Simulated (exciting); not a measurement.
# Core excitons at the F K edge of SrClF, part 2 of 2

Wanted: the near-edge spectrum and the bound core excitons at the F K edge of SrClF.

exciting sodium; X-ray absorption, core-level Bethe-Salpeter equation, exchange and statically screened direct term, Tamm-Dancoff, all-electron LAPW+lo LDA.

So far. Step 6 (Exchange alone): Maxima (height): 2.6 eV (0.41), 4.3 eV (0.32), 7.8 eV (0.39), 10.9 eV (0.21) and 14.7 eV (0.23); 2 lower ones aren't listed. The spectrum differs from the independent-particle run by 2 % r.m.s. Step 7 (Direct term alone): Maxima (height): -0.2 eV (1.02), 2.8 eV (0.25), 5.2 eV (0.27) and 12.3 eV (0.17). Against the singlet run the r.m.s. difference is 4 %.

## (9) Coarser mesh

Changed against the first singlet run: k mesh from 3×3×2 to 2×2×1.

input.xml

```
<input>
  <title>SrClF</title>
  <structure speciespath="." autormt="false" epslat="1.0e-5">
    <crystal>
      <basevect>7.7968210162 0.0000000000 0.0000000000</basevect>
      <basevect>0.0000000000 7.7968210162 0.0000000000</basevect>
      <basevect>0.0000000000 0.0000000000 13.1485254001</basevect>
    </crystal>
    <species speciesfile="Sr.xml" rmt="2.464">
      <atom coord="0.0000000000 0.5000000000 0.7985000000"/>
      <atom coord="0.5000000000 0.0000000000 0.2015000000"/>
    </species>
    <species speciesfile="Cl.xml" rmt="2.300">
      <atom coord="0.0000000000 0.5000000000 0.3571000000"/>
      <atom coord="0.5000000000 0.0000000000 0.6429000000"/>
    </species>
    <species speciesfile="F.xml" rmt="2.108">
      <atom coord="0.5000000000 0.5000000000 0.0000000000"/>
      <atom coord="0.0000000000 0.0000000000 0.0000000000"/>
    </species>
  </structure>
  <groundstate do="skip" xctype="LDA_PW" ngridk="4 4 2" rgkmax="7" gmaxvr="14" nempty="8" swidth="0.001" maxscl="100" epsengy="1e-5"/>
  <xs xstype="BSE" ngridk="2 2 1" ngridq="2 2 1" vkloff="0.097 0.273 0.493" rgkmax="7" nempty="54" gqmax="3" lmaxapwwf="5" lmaxemat="2" broad="0.01654" tevout="true">
    <energywindow intv="23.573 25.190" points="439"/>
    <screening screentype="full" nempty="83"/>
    <BSE xas="true" xasspecies="3" xasatom="1" xasedge="K" bsetype="singlet" nstlxas="1 50"/>
    <qpointset>
      <qpoint>0 0 0</qpoint>
    </qpointset>
    <plan>
      <doonly task="xsgeneigvec"/>
      <doonly task="writepmatxs"/>
      <doonly task="scrgeneigvec"/>
      <doonly task="scrwritepmat"/>
      <doonly task="screen"/>
      <doonly task="scrcoulint"/>
      <doonly task="exccoulint"/>
    </plan>
  </xs>
</input>
```

input.xml for the last start (plan only)

```
  <plan>
    <doonly task="bse"/>
  </plan>
```

On the command line:

```bash
> OMP_NUM_THREADS=1 mpirun -n 4 exciting
> OMP_NUM_THREADS=4 exciting
```

Numbers of over 12 decimals in the logs are rounded to 6 here.

The log of the run:

```text
| EXCITING SODIUM started for task xsgeneigvec ( 301)                          =
One-shot GS runs for BSE calculations
One-shot GS runs for k+qmt/2 grids
Info(xsgeneigvec): Generating eigenvectors for Q-point      1
Info(xsgeneigvec): Generation of eigenvectors finished
| EXCITING SODIUM started for task writepmatxs ( 320)                          =
Info(writepmatxs): Momentum matrix elements finished
| EXCITING SODIUM started for task scrgeneigvec ( 401)                         =
One-shot GS runs for BSE calculations
One-shot GS runs for k+qmt/2 grids
[...]
Info(setup_bse_block): Setting up RR part of hamiltonian
Info(setup_bse_block): Singlet spin state
Info(bse): Diagonalizing RR Hamiltonian (TDA)
Info(bse): Invoking Lapack routine ZHEEVR
       400 eigen solutions found in the interval:
         i1=       1 i2=     400
Info(bse): Writing excition energies and oscillator strengths to text file.
Info(makespectrum_dist): Making spectrum using formula for coupling with time reversed AR basis.
Info(makespectrum_dist): Using formalism for vanishing momentum transfer.
Info(writederived): Writing quantities derived from the macroscopic dielectric function.
Info(bselauncher): Spectrum finished for iqmt=  1
Info(bselauncher): All done for BSE type singlet
```

Elapsed: 4.7 min, on 4 MPI ranks of Intel Xeon at 2.50GHz (Skylake/Cascade Lake), shared host.

These settings are cheaper. Against the singlet run the r.m.s. difference is 35 %. The highest maximum lies at 0.5 eV (0.80), against -0.1 eV (1.00). The first bright state moves from -0.64 to -0.93 eV. The lowest bare transition of this run lies at 1.06 eV, against 0.37. A coarse mesh samples few band energies, and it inflates the long-range part of the attraction.

```
E (eV)  first run  this run
  -4.0       0.02      0.02
  -3.0       0.04      0.04
  -2.0       0.08      0.08
  -1.0       0.35      0.38
   0.0       0.96      0.61
   1.0       0.38      0.58
   2.0       0.25      0.33
   3.0       0.25      0.24
   4.0       0.17      0.22
   5.0       0.27      0.25
   6.0       0.25      0.22
   7.0       0.15      0.10
   8.0       0.11      0.07
   9.0       0.12      0.09
  10.0       0.11      0.08
  11.0       0.09      0.12
  12.0       0.15      0.17
  13.0       0.15      0.16
  14.0       0.11      0.12
  15.0       0.09      0.12
  16.0       0.10      0.12
  17.0       0.09      0.09
  18.0       0.08      0.07
  19.0       0.09      0.06
```

## (10) The levels of theory side by side

| level | curve passes 0.15 (eV) | highest maximum (eV) | its height |
| --- | --- | --- | --- |
| IP | 1.4 | 2.6 | 0.41 |
| RPA | 1.4 | 2.6 | 0.41 |
| direct only | -1.5 | -0.2 | 1.02 |
| singlet | -1.5 | -0.1 | 1.00 |

```csv
E (eV),IP,RPA,direct only,singlet
-4.0,0.01,0.01,0.02,0.02
-3.0,0.01,0.01,0.04,0.04
-2.0,0.01,0.01,0.09,0.08
-1.0,0.02,0.02,0.38,0.35
0.0,0.03,0.03,0.95,0.96
1.0,0.10,0.09,0.37,0.38
2.0,0.31,0.30,0.24,0.25
3.0,0.37,0.36,0.25,0.25
4.0,0.30,0.30,0.17,0.17
5.0,0.22,0.22,0.27,0.27
6.0,0.20,0.19,0.25,0.25
7.0,0.27,0.27,0.14,0.15
8.0,0.37,0.37,0.10,0.11
9.0,0.21,0.21,0.12,0.12
10.0,0.16,0.16,0.11,0.11
11.0,0.21,0.21,0.09,0.09
12.0,0.12,0.12,0.15,0.15
13.0,0.14,0.14,0.14,0.15
14.0,0.19,0.19,0.11,0.11
15.0,0.21,0.22,0.09,0.09
16.0,0.15,0.16,0.10,0.10
17.0,0.14,0.14,0.09,0.09
18.0,0.15,0.15,0.08,0.08
19.0,0.13,0.13,0.09,0.09
```

## (11) Outcome

```
absorber and edge   : F K, atom 5
surroundings        : 4 Sr at 2.49 Å (tetrahedral, site symmetry -4m2)
first bright state  : -0.64 eV from the Kohn–Sham onset, on this mesh
highest maximum     : -0.1 eV
cost of the BSE run : 23 min on 4 MPI ranks of Intel Xeon at 2.50GHz (Skylake/Cascade Lake), shared host; the last task ran on as many threads
```

Is a core exciton bound? Yes on this mesh: the first bright state (over 5 % of the brightest) lies at -0.64 eV from the Kohn–Sham onset and at -1.01 eV from the lowest bare transition of its own mesh; weaker or dark states reach down to -1.06 eV. Changing the cutoff of the screened term (bohr⁻¹) from 3 to 4 alters the spectrum by 7 % r.m.s. Exchange alone changes the independent-particle spectrum by 1.6 % r.m.s. Leaving exchange out of the full kernel changes the spectrum by 4 % r.m.s. With 18 k points the binding energies are rough, and fine structure above the first lines is partly noise of the mesh. Exchange and the short-range direct term aren't converged in the kernel cutoff. The zero comes from the unshifted 4×4×2 ground-state mesh; it is exact only where the band minimum lies on that mesh. The Kohn–Sham onset, 653 eV, is no photon energy: the scale needs a rigid shift. Bands and screening come from semilocal DFT, whose small gap overscreens. Vibrations and energy-dependent lifetimes are left out. The structure is a published determination, not relaxed.

[Banner, clock and machine lines of the logs are left out without a mark of their own.]

[Logs are printed without paths, hosts, clocks, repeated set-up lines and the standing remarks that a program may print on its own settings, such as how far it seeks lower states.]

[Hosts, paths, dates, database ids (printed as entryN), source tags and the programs' standing remarks are cut or masked in the printed files.]
